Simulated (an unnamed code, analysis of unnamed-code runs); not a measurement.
## BP (F-43m):P_i (6-fold void), thermodynamic levels from a 54-atom cell

Wanted: the transition levels of a self-interstitial in BP (F-43m), from a cell of 54 host atoms with 1 P put in.

Method: place-levels on PBE runs: charge-transition levels and formation energies with image-charge correction and potential alignment at the atomic sites; PAW set soft_1, in the unnamed code.

### 1. Starting point

The cell holds 55 atoms: 27 B and 28 P. Its edges and angles: a = 9.648 Å, b = 9.648 Å, c = 9.648 Å, α = 60.0°, β = 60.0°, γ = 60.0°. It derives from BP (space group F-43m). Nearest the centre at fractional (0.792, 0.125, 0.292): P55 at 0.00 Å, P38 at 1.89 Å, B3 at 1.89 Å, B45 at 1.89 Å, P50 at 1.89 Å, P20 at 1.89 Å, B39 at 1.89 Å, P52 at 2.95 Å.

Coordinates:

```xyz
55
Lattice="0.0000 6.8221 6.8221 6.8221 0.0000 6.8221 6.8221 6.8221 0.0000" Properties=species:S:1:pos:R:3 pbc="T T T"
B     0.0000    0.0000    0.0000
P     3.4111    3.4111    3.4111
B     2.2740    2.2740    0.0000
P     5.6851    5.6851    3.4111
B     4.5481    4.5481    0.0000
P     7.9592    7.9592    3.4111
B     2.2740    0.0000    2.2740
P     5.6851    3.4111    5.6851
B     4.5481    2.2740    2.2740
P     7.9592    5.6851    5.6851
B     6.8221    4.5481    2.2740
P    10.2332    7.9592    5.6851
B     4.5481    0.0000    4.5481
P     7.9592    3.4111    7.9592
B     6.8221    2.2740    4.5481
P    10.2332    5.6851    7.9592
B     9.0962    4.5481    4.5481
P    12.5073    7.9592    7.9592
B     0.0000    2.2740    2.2740
P     3.4111    5.6851    5.6851
B     2.2740    4.5481    2.2740
P     5.6851    7.9592    5.6851
B     4.5481    6.8221    2.2740
P     7.9592   10.2332    5.6851
B     2.2740    2.2740    4.5481
P     5.6851    5.6851    7.9592
B     4.5481    4.5481    4.5481
P     7.9592    7.9592    7.9592
B     6.8221    6.8221    4.5481
P    10.2332   10.2332    7.9592
B     4.5481    2.2740    6.8221
P     7.9592    5.6851   10.2332
B     6.8221    4.5481    6.8221
P    10.2332    7.9592   10.2332
B     9.0962    6.8221    6.8221
P    12.5073   10.2332   10.2332
B     0.0000    4.5481    4.5481
P     3.4111    7.9592    7.9592
B     2.2740    6.8221    4.5481
P     5.6851   10.2332    7.9592
B     4.5481    9.0962    4.5481
P     7.9592   12.5073    7.9592
B     2.2740    4.5481    6.8221
P     5.6851    7.9592   10.2332
B     4.5481    6.8221    6.8221
P     7.9592   10.2332   10.2332
B     6.8221    9.0962    6.8221
P    10.2332   12.5073   10.2332
B     4.5481    4.5481    9.0962
P     7.9592    7.9592   12.5073
B     6.8221    6.8221    9.0962
P    10.2332   10.2332   12.5073
B     9.0962    9.0962    9.0962
P    12.5073   12.5073   12.5073
P     2.8426    7.3907    6.2536
```

Screening for the image-charge correction: ε∞ = 9.31, ε0 = 9.42, computed on the host (DFPT, PBEsol, on the r2SCAN cell), and a cell off the functional's own equilibrium shifts the ionic part.

The cell's shortest repeat is 9.6 Å.

### 2. The runs of each charge state

A transition level is the Fermi level at which two charge states cost the same, so each charge needs its own total energy, at its own relaxed structure.

Random displacements of about 0.05 Å break the site symmetry at the start, so that the relaxation can reach a distorted minimum if there is one. Forces are taken at the zone centre alone. The cell holds 1 electron more than the neutral one, with a uniform background that keeps it neutral on the whole.

The sampling was tested on the host first: at the k-points planned (1x1x1 Gamma-centred) its energy lies 0.311 eV an atom from the dense-mesh value, so the final energies take a denser sampling.

One state's input; the others differ in charge, spin, start and seed, and in occupations where the table says so.

qm1.relax_smeared/input.yaml

```yaml
crystal:
  lattice:
    - [0.0, 2.27404919, 2.27404919]
    - [2.27404919, 0.0, 2.27404919]
    - [2.27404919, 2.27404919, 0.0]
  atoms:
    - { symbol: B, position: [0.0, 0.0, 0.0] }
    - { symbol: P, position: [0.75, 0.75, 0.75] }
  supercell: [3, 3, 3]
  defects:
    - { interstitial: { symbol: P, position: [0.791667, 0.125, 0.291667] } }
total_charge: -1
basis:
  ecutwfc: 420
  xc_grid: 2
hamiltonian:
  xc: pbe
  pseudopotentials: { kind: paw, paw: { folder: soft_1 } }
kpoints:
  mp_grid: { grid: [1, 1, 1] }
scf:
  occupations: { method: fermi_dirac, width: 0.01 }
  max_iter: 100
output:
  forces: true
  charged_corrections: { epsilon: 9.31, static_epsilon: 9.42 }
relax:
  f_tol: 0.01
  max_steps: 80
  random_displacement: { amplitude: 0.05, seed: 9547 }
checkpoint:
  write: "../qm1.relax_smeared.run"
  compress: false
  write_wavefunctions: true
  write_every: 100000
```

On the command line:

```sh
$ dft run input.yaml --threads 4 --pin off --max-ram 7536MiB --backend cpu --events-out ev --progress --plain --runs-dir out
```

The relaxed structure is kept and the sampling changed to a 2×2×2 shifted mesh.

The run of this state that the levels use, under PBE:

qm1.point/input.yaml

```yaml
crystal:
  checkpoint: "../qm1.relax_smeared.run"
  host: checkpoint
total_charge: -1
basis:
  ecutwfc: 420
  xc_grid: 2
hamiltonian:
  xc: pbe
  pseudopotentials: { kind: paw, paw: { folder: soft_1 } }
kpoints:
  mp_grid: { grid: [2, 2, 2], shift: [0.5, 0.5, 0.5] }
scf:
  occupations: { method: fermi_dirac, width: 0.01 }
  max_iter: 100
output:
  forces: true
  eigenvalues: true
  charged_corrections:
    epsilon: 9.31
    static_epsilon: 9.42
    defect_position: [0.791667, 0.125, 0.291667]
  eigenstates: { localisation: true }
  populations: true
  band_densities: [{ bands: [v1, v1] }, { bands: [c1, c1] }]
  write_density: true
  write_potential: true
  volumetric_format: npy
  elf: true
checkpoint:
  read: "../qm1.relax_smeared.run"
  write: "../qm1.point.run"
  compress: false
  write_wavefunctions: false
  write_every: 100000
```

Relaxations under PBE at the zone centre alone; times on 4 threads of Arm Neoverse N1, shared host:

```
charge  moment (μB)  occupations    outcome  steps  largest displacement against the far atoms (Å)     time
    −1            0  fermi-dirac  converged     14                                            1.06     55 s
     0            1  fermi-dirac  converged     23                                            1.06  3.5 min
```

Single points under PBE at a 2×2×2 shifted mesh; times on 4 threads of Arm Neoverse N1, shared host:

```csv
charge,moment (μB),occupations,outcome,time
−1,0,fermi-dirac,converged,53 s
0,1,fermi-dirac,converged,2.4 min
```

Distances (Å) from P55 to the nearest atoms after relaxation with PBE:

```
charge  moment (μB)      1.      2.      3.      4.      5.      6.
    −1            0  B 1.84  B 1.89  P 2.01  P 2.41  P 2.49  B 2.61
     0            1  B 1.84  B 1.89  P 2.02  P 2.43  P 2.51  B 2.64
```

### 3. place-levels, PBE

A charged cell interacts with its images and the background, and its potential has another zero than the host's. place-levels removes the first by a point-charge model, screened by the static dielectric constant since the ions have relaxed around the charge, and the second by comparing potentials at atoms far from the defect.

The host is a run of the defect-free crystal in the same cutoffs, grids and k-points, so that basis and sampling errors cancel in part in the differences. The host is run in a cell of 2 atoms on a matching mesh. Its band edges are searched through the zone by a band path, so the gap is smaller than, or equal to, that on the mesh. Chemical potentials are energies per atom of P (black phosphorus), run with the same functional and cutoff.

levels.point.yaml

```yaml
host:
  run: host.point.run
states: [qm1.point.run, q0_M1.point.run]
geometry_from:
  qm1.point.run: qm1.relax_smeared.run
  q0_M1.point.run: q0_M1.relax_smeared.run
chemical_potentials:
  P:
    energy: -755.672804
    dataset: "<sha256 of the dataset>"
epsilon: 9.31
static_epsilon: 9.42
vertical:
  - { from: qm1.point.run, to: qm1.point_neutral.run }
```

On the command line:

```sh
$ dft place-levels levels.point.yaml -- --threads 4 --pin off --max-ram 7536MiB
```

Numbers of over 12 decimals in the logs are rounded to 6 here.

The program printed:

```text
[... repeated set-up lines and file paths are left out, and long positions are rounded to six places ...]
(0/-1) 0.692 eV above the valence edge, 0.556 eV under the conduction edge
formation energy of charge 0: +7.906 eV with the Fermi level at the valence edge
formation energy of charge -1: +8.598 eV with the Fermi level at the valence edge
vertical -1 to 0: no energy, since no alignment is typed
  the change from vertical[0].from (qm1.point.run) to vertical[0].to (qm1.point_neutral.run): by its potential at epsilon 9.31 it stands at 0.980 0.982 0.238, with an rms radius of about 2.6 Å (1.6 1.5 1.4 Å across the planes of the cell's vectors); [...]
  edges by pbe, gap 1.248 eV; the host is sampled to repeats of 19.30 Å
  the defect's cells are sampled to repeats of 19.30 Å, like sampling
  charge 0: +0.000 eV for its dipole among its images, +0.000 omitted
  states[1] (q0_M1.point.run): levels filled in part (TS 0.004 eV): its energy is of no whole electron's
  charge -1: -25374.0281 eV with its correction of -0.072 eV, at epsilon 9.42, aligned at sites: +0.3290 eV, mean over 16 atomic sites at or beyond 4.82 Å from the defect at [0.7917, 0.1250, 0.2917], with +0.000000 for the charge's moments and without [...]
  of states[1] (q0_M1.point.run): its sublattices stand up to 0.0066 Å off the host's, which by the two runs' forces adds about +0.03 eV to its energy against the host's, and moves the band edges: relax the crystal first, and build the cells on it; [...]
  of states[0] (qm1.point.run): how wide its charge is, is not read beside other atoms or cores, and a band state would take no correction. [...]
  of vertical[0].from (qm1.point.run): it parts from the run at its places by a charge that spreads by about 1.6 Å along one vector (1.4 Å or more is wide), by its potential at epsilon 9.31, taken for that of held ions (one typed too small widens it), where [...]
  vertical[0].to (qm1.point_neutral.run): levels filled in part (TS 0.002 eV): its energy is of no whole electron's
  of vertical[0].to (qm1.point_neutral.run): its moments are held at its close (magnetization.spin_locking), by a field of 0.093 eV a Bohr magneton, and its energy and levels are of the state that this holds: a run that lets them go can end lower
```

Wall time 0.26 s (4 threads of Arm Neoverse N1, shared host).

Levels between the charges placed, in eV above the valence top:

```csv
,gap (eV),(0/−1)
PBE,1.25,0.69
```

Corrections by state:

```csv
charge,moment (μB),image terms and alignment (eV),band filling (eV),ε used,"over the lowest of its charge, as the program ranks them, band filling apart (eV)"
0,1.0,0.000,-,-,0.000
−1,0.0,-0.072,-,9.42,0.000
```

The charged structures listed were also run neutral, and place-levels reads from each pair, by the potential or the spins, how wide the charge is by which they differ; that can be the carrier of either run.

```
charge  rms radius (Å)  spread where it is widest against the cell (Å)  wide from (Å)  reading
    −1             2.6                                            1.57           1.36     wide
```

The neutral runs of these pairs need not share the spin of the lowest neutral state, and very wide values only mean spread over the cell.

From the program's caveats on the states, each cut to its opening words:

- charge 0 (1 μB): its sublattices stand up to 0.0066 Å off the host's, which by the two runs' forces adds about +0.03 eV to its energy against the host's, and moves the band [...]
- charge 0 (1 μB): its moments are held at its close (magnetization.spin_locking), by a field of 0.089 eV a Bohr magneton, and its energy and levels are of the state that this [...]
- charge −1: how wide its charge is, is not read beside other atoms or cores, and a band state would take no correction
- charge −1: its alignment with the host at atomic sites is doubtful: the mean over the far sites moves by +0.0827 eV from their farther parts to their nearer, more than [...]
- charge −1: the host's ions (past the first shell or, of a walk that freed a part, those that it held) aren't shown at rest: they stand up to 0.281 Å off their sites, [...]

The host's formation energy from the elements is -0.430 eV per atom; it sets how far the chemical potentials can move.

Limit set by the element alone; other compounds of these elements are not counted. Chemical potentials from the elements' reference states: B 0.00 eV, P -0.86 eV. Formation energy by charge state (B-rich; gap 1.25 eV):

```csv
charge,at valence top (eV),at conduction bottom (eV),correction included (eV)
0,8.77,8.77,0.00
−1,9.46,8.21,-0.07
```

(Fermi level (eV), lowest formation energy (eV)): (0.00, 8.77), (0.11, 8.77), (0.23, 8.77), (0.34, 8.77), (0.45, 8.77), (0.57, 8.77), (0.68, 8.77), (0.79, 8.66), (0.91, 8.55), (1.02, 8.44), (1.13, 8.32), (1.25, 8.21)

Limit set by the element alone; other compounds of these elements are not counted. Chemical potentials from the elements' reference states: P 0.00 eV, B -0.86 eV. Formation energy by charge state (P-rich; gap 1.25 eV):

```
charge  at valence top (eV)  at conduction bottom (eV)  correction included (eV)
     0                 7.91                       7.91                      0.00
    −1                 8.60                       7.35                     -0.07
```

| Fermi level (eV) | lowest formation energy (eV) |
| --- | --- |
| 0.00 | 7.91 |
| 0.11 | 7.91 |
| 0.23 | 7.91 |
| 0.34 | 7.91 |
| 0.45 | 7.91 |
| 0.57 | 7.91 |
| 0.68 | 7.91 |
| 0.79 | 7.80 |
| 0.91 | 7.69 |
| 1.02 | 7.58 |
| 1.13 | 7.46 |
| 1.25 | 7.35 |

### 4. Outcome

```
gap of the host                                                          : 1.25 eV (PBE)
level (0/minus 1)                                                        : 0.69 eV above the valence top
lowest of the charges placed, just above the valence top (0.02 eV)       : 0
lowest of the charges placed, just below the conduction bottom (0.02 eV) : −1
lowest formation energy at mid-gap of the charges run, B-rich            : 8.77 eV
lowest formation energy at mid-gap of the charges run, P-rich            : 7.91 eV
standing of these levels                                                 : doubtful, see below
```

Of the charges placed (−1 and 0), the lowest changes at 0.69 eV (0/−1) above the valence top, in a gap of 1.25 eV. A neutral run at a charged structure lies 0.06 eV below the neutral state placed. Unless it holds a band carrier, charge 0 isn't at its lowest here, and with that energy the steps would read (0/−1) 0.75 eV, which can change which charges are lowest. Charges above 0 and below −1 were not placed, so these runs say nothing of levels that involve them. States placed: 0 at 1 μB; −1 at 0 μB. Other spin states or structures, where not listed, weren't placed. The program doubts the alignment of potentials for at least one state, a sign that the cell is small. Keep in mind: PBE makes the gap too small and tends to spread out bound carriers; force components of up to 0.77 eV/Å remain in a run at the final settings.

[Logs are printed without paths, hosts, clocks, repeated set-up lines and the standing remarks that a program may print on its own settings, such as how far it seeks lower states.]

[Hosts, paths, dates, database ids (printed as entryN), source tags and the programs' standing remarks are cut or masked in the printed files.]

[Where a table of states has a column of steps, it counts the stored structures, which are thinned; the runs took as many ionic steps or more.]

[A defect's name tells the site on which it was built; relaxed atoms can leave that site.]

[For some hosts the program warned that the k-mesh of the response run may be too coarse for force constants and the static dielectric constant; such warnings are not shown here.]
